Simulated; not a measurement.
**V_C-As_C (+1) in a 128-atom cell of C (Fd-3m)**

How does the lattice of C (Fd-3m) respond to V_C-As_C at charge +1, and which states lie at the filling edge? The model is a cell of 128 host atoms with 1 site emptied and As put on another atom's site.

Program: an electronic-structure code. Level of theory: plane-wave PAW DFT, PBEsol and HSE06; relaxation and single points of a defect supercell at fixed charge in a uniform background. Results are calculated unless marked as measured.

## (1) The structure

The cell holds 127 atoms: 126 C and 1 As. Its edges and angles: a = 10.052 Å, b = 10.052 Å, c = 10.052 Å, α = 60.0°, β = 60.0°, γ = 60.0°. It derives from C (space group Fd-3m). Nearest the centre at fractional (0.406, 0.531, 0.531): As54 at 0.77 Å, C53 at 1.94 Å, C85 at 1.94 Å, C84 at 1.94 Å, C55 at 1.94 Å, C78 at 1.94 Å, C61 at 1.94 Å, C56 at 2.63 Å. The cell carries charge +1.

The host's dielectric constants go in as inputs: 5.87 for the electrons alone, 5.87 with the ions, from a response run on this crystal (DFPT, PBEsol) at that run's own cell.

The cell's shortest repeat is 10.1 Å.

## (2) Relaxation, PBEsol

Random displacements of about 0.05 Å break the site symmetry at the start, so that the relaxation can reach a distorted minimum if there is one. Forces are taken at one point at (¼, ¼, ¼). The cell holds 1 electron fewer than the neutral one, with a uniform background that keeps it neutral on the whole.

File qp1.relax/input.yaml:

```yaml
crystal:
  lattice:
    - [0.0, 1.77688093, 1.77688093]
    - [1.77688093, 0.0, 1.77688093]
    - [1.77688093, 1.77688093, 0.0]
  atoms:
    - { symbol: C, position: [0.0, 0.0, 0.0] }
    - { symbol: C, position: [0.25, 0.25, 0.25] }
  supercell: [4, 4, 4]
  defects: [{ vacancy: 84 }, { substitution: { at: 53, symbol: As } }]
total_charge: 1
basis:
  ecutwfc: 420
  xc_grid: 2
hamiltonian:
  xc: pbesol
  pseudopotentials: { kind: paw, paw: { folder: soft_1 }, xc_functional: pbe }
kpoints:
  mp_grid: { grid: [1, 1, 1], shift: [0.25, 0.25, 0.25] }
scf:
  occupations: { method: fixed }
  max_iter: 80
output:
  forces: true
  charged_corrections:
    epsilon: 5.87
    static_epsilon: 5.87
    defect_position: [0.40625, 0.53125, 0.53125]
relax:
  f_tol: 0.02
  max_steps: 60
  random_displacement: { amplitude: 0.05, seed: 4574 }
checkpoint:
  write: "../qp1.relax.run"
  compress: false
  write_wavefunctions: true
  write_every: 100000
```

Launch:

```sh
dft run input.yaml --threads 8 --pin off --max-ram 18841MiB --backend cpu --events-out ev --progress --plain --runs-dir out
```

Numbers of over 12 decimals in the logs are rounded to 6 here.

What it wrote:

```text
[... repeated set-up lines and file paths are left out, and long positions are rounded to six places ...]
Engine: dft, aarch64-unknown-linux-gnu
Pseudopotentials: kind: paw
Pseudopotential: C, paw, valence charge 4, recommended cutoff 420 eV (normal), soft_1/C.paw
Pseudopotential: As, paw, valence charge 15, recommended cutoff 420 eV (normal), soft_1/As.paw
Functional definition: PBEsol
  exchange = pbesol_x
  correlation = pbesol_c
Crystal: 127 atoms, lattice volume = 718.100 Å³
Basis set: ecut = 420 eV, 14163 PW (Γ), exchange–correlation on 144×144×144 points (8 copies of the dense FFT grid, shifted against one another)
Bands: 386, of which v1, the nominal top of the filled ones, is band 259 counted from 1 (258 counted from 0)
Symmetry: 1 space group operations
k-points: 1
Non-local potential: C, projectors of the file, l = 0: 2, l = 1: 2, l = 2: 1
Non-local potential: As, projectors of the file, l = 0: 2, l = 1: 2, l = 2: 3, l = 3: 1
PAW form: soft (Blöchl's): semilocal exchange-correlation on the pseudo side does not see the compensation charge
PAW frozen core: C, regenerated for the run's functional, and the local potential with it (the file was generated under x = pbe(κ = 0.804, μ = 0.219515), c = pbe(β = 0.066725))
PAW frozen core: As, regenerated for the run's functional, and the local potential with it (the file was generated under x = pbe(κ = 0.804, μ = 0.219515), c = pbe(β = 0.066725))
PAW one-centre angular grid: C, 110 points (default); XC on 64 Gauss nodes
PAW one-centre angular grid: As, 590 points (default); XC on 64 Gauss nodes
Initial density: superposition of atomic densities (chi_scale 0.1, normalization cell, long waves kept (reshape's long-wave potential 0.21 eV rms))
Initial wavefunctions: pseudopotential atomic-orbital guess
Functional: x = pbesol(κ = 0.804, μ = 0.123457), c = pbesol(β = 0.046)
SCF iter   1: F=—  HF=-35919.583703 eV  |F-HF|=—  |Δ(HF+E_count)|=         —  Δρ=1.42e-1  dr2=1.05e2  ethr=3.10e-3  ⟨swp⟩=5.0  Hψ=1298  notcnv=0  defer=125
preconditioner: auto → Resta (q_TF=auto, 2.584 Å⁻¹)  ε∞=4.3  [insulator: Δε(μ)=0.405 eV  Ē_g=17.116 eV  n_scr=180 (ndim 8)  ℏωp=31.2 eV  f_vac=0.000  ε∞_Penn≈4.3]
SCF iter   2: F=—  HF=-35891.961109 eV  |F-HF|=—  |Δ(HF+E_count)|=    2.76e1  Δρ=8.01e-2  dr2=3.70e1  ethr=3.10e-3  ⟨swp⟩=3.0  Hψ=657  notcnv=0  defer=125
SCF iter   3: F=—  HF=-35888.188591 eV  |F-HF|=—  |Δ(HF+E_count)|=    3.77e0  Δρ=5.42e-2  dr2=3.19e1  ethr=3.10e-3  ⟨swp⟩=4.0  Hψ=545  notcnv=0  defer=125
SCF iter   4: F=—  HF=-35881.441929 eV  |F-HF|=—  |Δ(HF+E_count)|=    6.75e0  Δρ=2.77e-2  dr2=8.30e0  ethr=3.10e-3  ⟨swp⟩=4.0  Hψ=446  notcnv=0  defer=125
SCF iter   5: F=—  HF=-35879.762797 eV  |F-HF|=—  |Δ(HF+E_count)|=    1.68e0  Δρ=1.05e-2  dr2=1.16e0  ethr=1.60e-3  ⟨swp⟩=4.0  Hψ=361  notcnv=0  defer=125
SCF iter   6: F=—  HF=-35880.165791 eV  |F-HF|=—  |Δ(HF+E_count)|=   4.03e-1  Δρ=1.73e-2  dr2=3.57e0  ethr=2.24e-4  ⟨swp⟩=3.0  Hψ=442  notcnv=0  defer=125  recentre
SCF iter   7: F=—  HF=-35879.792644 eV  |F-HF|=—  |Δ(HF+E_count)|=   3.73e-1  Δρ=1.02e-2  dr2=1.22e0  ethr=2.24e-4  ⟨swp⟩=3.0  Hψ=315  notcnv=0  defer=125
SCF iter   8: F=—  HF=-35879.883019 eV  |F-HF|=—  |Δ(HF+E_count)|=   9.04e-2  Δρ=1.94e-2  dr2=4.19e0  ethr=2.24e-4  ⟨swp⟩=3.0  Hψ=398  notcnv=0  defer=125  recentre
SCF iter   9: F=—  HF=-35879.753179 eV  |F-HF|=—  |Δ(HF+E_count)|=   1.30e-1  Δρ=6.97e-3  dr2=5.17e-1  ethr=2.24e-4  ⟨swp⟩=2.0  Hψ=270  notcnv=0  defer=119
SCF iter  10: F=—  HF=-35879.735355 eV  |F-HF|=—  |Δ(HF+E_count)|=   1.78e-2  Δρ=4.88e-3  dr2=2.49e-1  ethr=9.99e-5  ⟨swp⟩=1.0  Hψ=267  notcnv=0  defer=119
SCF iter  11: F=—  HF=-35879.744526 eV  |F-HF|=—  |Δ(HF+E_count)|=   9.17e-3  Δρ=1.43e-2  dr2=2.20e0  ethr=4.81e-5  ⟨swp⟩=2.0  Hψ=270  notcnv=0  defer=119  recentre
SCF iter  12: F=—  HF=-35879.758664 eV  |F-HF|=—  |Δ(HF+E_count)|=   1.41e-2  Δρ=7.81e-3  dr2=7.02e-1  ethr=4.81e-5  ⟨swp⟩=2.0  Hψ=270  notcnv=0  defer=119
SCF iter  13: F=—  HF=-35879.734766 eV  |F-HF|=—  |Δ(HF+E_count)|=   2.39e-2  Δρ=5.29e-3  dr2=3.13e-1  ethr=4.81e-5  ⟨swp⟩=2.0  Hψ=269  notcnv=0  defer=119
SCF iter  14: F=—  HF=-35879.729614 eV  |F-HF|=—  |Δ(HF+E_count)|=   5.15e-3  Δρ=2.70e-3  dr2=7.97e-2  ethr=4.81e-5  ⟨swp⟩=1.0  Hψ=267  notcnv=0  defer=119
SCF iter  15: F=—  HF=-35879.731656 eV  |F-HF|=—  |Δ(HF+E_count)|=   2.04e-3  Δρ=4.56e-3  dr2=2.38e-1  ethr=1.54e-5  ⟨swp⟩=1.0  Hψ=267  notcnv=0  defer=119  recentre
SCF iter  16: F=—  HF=-35879.729769 eV  |F-HF|=—  |Δ(HF+E_count)|=   1.89e-3  Δρ=3.26e-3  dr2=1.20e-1  ethr=1.54e-5  ⟨swp⟩=1.0  Hψ=267  notcnv=0  defer=119
SCF iter  17: F=—  HF=-35879.729830 eV  |F-HF|=—  |Δ(HF+E_count)|=   6.17e-5  Δρ=3.37e-3  dr2=1.30e-1  ethr=1.54e-5  ⟨swp⟩=1.0  Hψ=267  notcnv=0  defer=119
SCF iter  18: F=—  HF=-35879.728451 eV  |F-HF|=—  |Δ(HF+E_count)|=   1.38e-3  Δρ=1.11e-3  dr2=1.35e-2  ethr=1.54e-5  ⟨swp⟩=1.0  Hψ=267  notcnv=0  defer=119
SCF iter  19: F=—  HF=-35879.729654 eV  |F-HF|=—  |Δ(HF+E_count)|=   1.20e-3  Δρ=3.15e-3  dr2=1.12e-1  ethr=2.60e-6  ⟨swp⟩=2.0  Hψ=268  notcnv=0  defer=119  recentre
SCF iter  20: F=—  HF=-35879.728533 eV  |F-HF|=—  |Δ(HF+E_count)|=   1.12e-3  Δρ=1.16e-3  dr2=1.49e-2  ethr=2.60e-6  ⟨swp⟩=1.0  Hψ=267  notcnv=0  defer=119
SCF iter  21: F=—  HF=-35879.728391 eV  |F-HF|=—  |Δ(HF+E_count)|=   1.42e-4  Δρ=2.48e-4  dr2=7.15e-4  ethr=2.60e-6  ⟨swp⟩=1.0  Hψ=267  notcnv=0  defer=119
SCF iter  22: F=—  HF=-35879.727530 eV  |F-HF|=—  |Δ(HF+E_count)|=   8.61e-4  Δρ=4.26e-5  dr2=2.01e-5  ethr=1.38e-7  ⟨swp⟩=1.0  Hψ=386  notcnv=0  defer=119
SCF iter  23: F=—  HF=-35879.727530 eV  |F-HF|=—  |Δ(HF+E_count)|=   1.59e-7  Δρ=3.30e-5  dr2=1.17e-5  ethr=1.93e-9  ⟨swp⟩=3.0  Hψ=904  notcnv=0
SCF iter  24: F=-35879.727530 eV  HF=-35879.727530 eV  |F-HF|=3.72e-9  |Δ(HF+E_count)|=   1.11e-7  Δρ=1.09e-6  dr2=8.27e-9  ethr=1.93e-9  ⟨swp⟩=3.0  Hψ=650  notcnv=0
SCF 1 converged in 24 iterations: F = -35879.727530 eV  dr2 = 8.27e-9
  greatest PAW one-centre occupation: 1.000 electrons in one spin orbital (limit 2), on the As atom at site 53 (counted from 0), in its partial waves of l = 2
relax step   1: F+E_penalty+E_count = -35879.72752996 eV  Δ(F+E_penalty+E_count) = +0.000e0 eV  max|allowed force component| = 1.438e1 eV/Å  Δτ_max = 0.0000 Å  (24 SCF iters, dr2 threshold 1.00e-5 eV, accepted)
[... the SCF cycles and remarks between the steps are left out from here to the last step ...]
relax step   2: F+E_penalty+E_count = -35891.22205658 eV  Δ(F+E_penalty+E_count) = -1.149e1 eV  max|allowed force component| = 6.708e0 eV/Å  Δτ_max = 0.1289 Å  (12 SCF iters, dr2 threshold 1.00e-4 eV, accepted)
relax step   3: F+E_penalty+E_count = -35894.76535127 eV  Δ(F+E_penalty+E_count) = -3.543e0 eV  max|allowed force component| = 4.084e0 eV/Å  Δτ_max = 0.1966 Å  (14 SCF iters, dr2 threshold 1.00e-4 eV, accepted)
relax step   4: F+E_penalty+E_count = -35895.81370018 eV  Δ(F+E_penalty+E_count) = -1.048e0 eV  max|allowed force component| = 1.612e0 eV/Å  Δτ_max = 0.1959 Å  (6 SCF iters, dr2 threshold 1.00e-4 eV, accepted)
relax step   5: F+E_penalty+E_count = -35896.02193367 eV  Δ(F+E_penalty+E_count) = -2.082e-1 eV  max|allowed force component| = 1.324e0 eV/Å  Δτ_max = 0.2000 Å  (6 SCF iters, dr2 threshold 1.00e-4 eV, accepted)
relax step   6: F+E_penalty+E_count = -35896.21773247 eV  Δ(F+E_penalty+E_count) = -1.958e-1 eV  max|allowed force component| = 4.020e-1 eV/Å  Δτ_max = 0.0494 Å  (5 SCF iters, dr2 threshold 1.00e-4 eV, accepted)
relax step   7: F+E_penalty+E_count = -35896.20217216 eV  Δ(F+E_penalty+E_count) = +1.556e-2 eV  max|allowed force component| = 4.709e-1 eV/Å  Δτ_max = 0.0273 Å  (6 SCF iters, dr2 threshold 1.49e-5 eV, rejected (line search))
relax step   8: F+E_penalty+E_count = -35896.23229373 eV  Δ(F+E_penalty+E_count) = -1.456e-2 eV  max|allowed force component| = 1.610e-1 eV/Å  Δτ_max = 0.0135 Å  (7 SCF iters, accepted)
relax step   9: F+E_penalty+E_count = -35896.23509531 eV  Δ(F+E_penalty+E_count) = -2.802e-3 eV  max|allowed force component| = 2.534e-2 eV/Å  Δτ_max = 0.0140 Å  (5 SCF iters, dr2 threshold 2.39e-6 eV, accepted)
SCF iter   1: F=—  HF=-35896.235968 eV  |F-HF|=—  |Δ(HF+E_count)|=         —  Δρ=1.91e-4  dr2=3.25e-4  ethr=3.96e-7  ⟨swp⟩=5.0  Hψ=838  notcnv=0  defer=125
SCF iter   2: F=—  HF=-35896.235927 eV  |F-HF|=—  |Δ(HF+E_count)|=   4.06e-5  Δρ=1.12e-4  dr2=1.30e-4  ethr=6.28e-8  ⟨swp⟩=2.0  Hψ=442  notcnv=0  defer=120
SCF iter   3: F=—  HF=-35896.235862 eV  |F-HF|=—  |Δ(HF+E_count)|=   6.57e-5  Δρ=4.71e-5  dr2=1.09e-5  ethr=2.51e-8  ⟨swp⟩=2.0  Hψ=397  notcnv=0  defer=120
SCF iter   4: F=—  HF=-35896.235235 eV  |F-HF|=—  |Δ(HF+E_count)|=   6.26e-4  Δρ=1.15e-5  dr2=5.67e-7  ethr=2.10e-9  ⟨swp⟩=2.0  Hψ=525  notcnv=0  defer=120
SCF iter   5: F=-35896.235235 eV  HF=-35896.235235 eV  |F-HF|=1.08e-8  |Δ(HF+E_count)|=   6.99e-8  Δρ=3.13e-6  dr2=3.63e-8  ethr=1.93e-11  ⟨swp⟩=4.0  Hψ=978  notcnv=0
SCF 10 converged in 5 iterations: F = -35896.235235 eV  dr2 = 3.63e-8
relax step  10: F+E_penalty+E_count = -35896.23523541 eV  Δ(F+E_penalty+E_count) = -1.401e-4 eV  max|allowed force component| = 1.649e-2 eV/Å  Δτ_max = 0.0015 Å  (5 SCF iters, accepted)
NSCF: frozen V_eff on 1 k-points
the band table was solved once a step of the walk had ended and its energy, with any forces and stress, was formed, with the checks that follow a solve (1809 applications of the Hamiltonian). They found nothing against the state; [...]
SCF converged after 5 iterations
Free energy (F): -35896.235235 eV
Harris-Foulkes:  -35896.235235 eV  (|F-HF|=1.08e-8)
Internal energy: -35896.235235 eV  (E = F + TS)
E sigma→0 (E₀):  -35896.235235 eV
Fermi energy:    14.034152 eV
--- Per-component energies (eV) ---
  E_band       = 2105.850136
  E_kinetic    = 11439.500487
  E_local      = -8777.424105  (includes V_loc(G=0)·N_el)
  E_nonlocal   = 2505.413314
  E_hartree    = 2757.419741
  E_xc         = -6043.076532
  E_vxc        = -7473.587824  (∫ρ·V_xc dr)
  E_paw        = -14080.693321  (= ΣΔE_a)
  E_vpaw       = -1102.893358  (= ΣTr[D̂ρ^β])
  E_aug_tail   = 0.002545  (compensation charges beyond the density's cutoff)
  E_ewald      = -23701.002456
  E_core_change = 3.625092  (= ΣΔE_core)
  E_smearing   = -0.000000  (= −TS)
  E_closure    = -0.000000  (closes the sum)
  E_deformation_potential = 21.921649  (in the stress; not in F)
  Σ components = -35896.235235   (vs F -35896.235235, Δ=0.00e0)
--- Forces (eV/Å), atoms counted from 1 ---
  atom   1  C      0.00020908    -0.00019490     0.00034513
  atom   2  C     -0.00019565     0.00098290    -0.00015141
  [... 50 atoms left out ...]
  atom  53  C     -0.00245026    -0.00723345    -0.00049527
  atom  54  As     0.01171788     0.00777800     0.01648929
  atom  55  C      0.00102127    -0.00078406     0.00563484
  [... 5 atoms left out ...]
  atom  61  C      0.00262510    -0.00293212    -0.00118318
  [... 16 atoms left out ...]
  atom  78  C      0.00167110     0.00748056     0.00051031
  atom  79  C     -0.00010673    -0.00185460     0.00278660
  [... 4 atoms left out ...]
  atom  84  C      0.00681360     0.00177727    -0.00428315
  atom  85  C     -0.00008864     0.00064027    -0.00370476
  atom  86  C     -0.00242412    -0.00324162     0.00296328
  [... 5 atoms left out ...]
  atom  92  C     -0.00372410    -0.00174862    -0.00109057
  [... 35 atoms left out ...]
  max |Σ_I F_I| component: 1.92e-4 eV/Å
--- Charged-cell corrections in eV (Makov–Payne, q = +1.000 e, ε = 5.870) ---
  F (periodic)     = -35896.235235  (uncorrected; the corrections below are reported, never added to it)
  E_corr1          = +0.395605  (monopole, q²α_M/2εL)
  F Makov-Payne    = -35895.839631  (F + E_corr1; no measured alignment; for a localised charge, not one spread in a band: unchecked)
  no potential alignment in this run, which stands beside a crystal: run the host's input off dft write-host-input, and read the two finished runs by dft place-levels (neither reads a slab, a wire or a sheet, whose cell leaves a vacuum)
--- Band table (eV) ---
  k-point 0: bands = ["-22.4880", "-22.4669", "-22.3843", "-22.3666", [... 378 left out ...] "24.4477", "24.4573", "24.5379", "24.5930"]
--- Relaxed structure (10 steps of the walk, 9 accepted, 0 SCFs on fresh bases) ---
  F+E_penalty+E_count = -35896.23523541 eV   max|allowed force component| = 1.649e-2 eV/Å
  atoms:
    - { symbol: C, position: [-0.000567, 0.000193, 0.000116] }
    - { symbol: C, position: [0.062238, 0.062532, 0.062447] }
    [... 50 atoms left out ...]
    - { symbol: C, position: [0.255565, 0.491695, 0.491658] }
    - { symbol: As, position: [0.405761, 0.531374, 0.531331] }
    - { symbol: C, position: [0.252166, 0.492928, 0.765354] }
    [... 5 atoms left out ...]
    - { symbol: C, position: [0.252212, 0.765396, 0.492866] }
    [... 16 atoms left out ...]
    - { symbol: C, position: [0.559406, 0.297412, 0.569756] }
    - { symbol: C, position: [0.498647, 0.246302, 0.754362] }
    [... 4 atoms left out ...]
    - { symbol: C, position: [0.559462, 0.569861, 0.297270] }
    - { symbol: C, position: [0.556047, 0.571112, 0.570995] }
    - { symbol: C, position: [0.499405, 0.501910, 0.754809] }
    [... 5 atoms left out ...]
    - { symbol: C, position: [0.499411, 0.754898, 0.501839] }
    [... 35 atoms left out ...]
```

Elapsed: 70 s, on 8 threads of Arm Neoverse V2, shared host; peak memory 2 GiB.

Relaxation path:

```
step  energy less that of the first step (eV)  largest force component (eV/Å)
   1                                   0.0000                         14.3816
   2                                 -11.4945                          6.7076
   3                                 -15.0378                          4.0837
   4                                 -16.0862                          1.6124
   5                                 -16.2944                          1.3241
   6                                 -16.4902                          0.4020
   7                                 -16.4746                          0.4709
   8                                 -16.5048                          0.1610
   9                                 -16.5076                          0.0253
  10                                 -16.5077                          0.0165
```

Relaxation step 7 was tried and not accepted.

The atoms that moved most (Å, from the sites as typed, ahead of the random displacement, the mean shift of all atoms taken out):

```
atom      dx      dy      dz  length
As54  -0.441   0.440   0.440   0.763
 C84  -0.054  -0.131   0.029   0.144
 C78  -0.054   0.029  -0.131   0.144
 C55   0.061   0.124  -0.036   0.142
 C61   0.061  -0.036   0.124   0.142
 C85   0.123   0.014   0.014   0.125
 C53  -0.116  -0.021  -0.021   0.120
 C92   0.050   0.008   0.029   0.058
```

The largest force component ends at 0.0165 eV/Å, within the tolerance of 0.02 eV/Å. The energy fell by 16.51 eV, counted from the randomly displaced start.

Neighbours of the ideal centre at the end:

```
atom  distance (Å)
As54         0.004
 C85         1.988
 C53         1.993
 C78         2.028
 C84         2.029
 C55         2.032
 C61         2.032
 C79         2.664
 C90         2.664
 C48         2.666
 C60         2.667
 C77         2.677
 C83         2.678
 C56         2.678
 C62         2.679
 C86         2.679
```

Among the atoms that came to bonding distance: C85–As54 1.99 Å (from 2.51).

[end of part 1 of 2]

[Logs are printed without paths, hosts, clocks, repeated set-up lines and the standing remarks that a program may print on its own settings, such as how far it seeks lower states.]

[Hosts, paths, dates, database ids (printed as entryN), source tags and the programs' standing remarks are cut or masked in the printed files.]

[A defect's name tells the site on which it was built; relaxed atoms can leave that site.]

[For some hosts the program warned that the k-mesh of the response run may be too coarse for force constants and the static dielectric constant; such warnings are not shown here.]
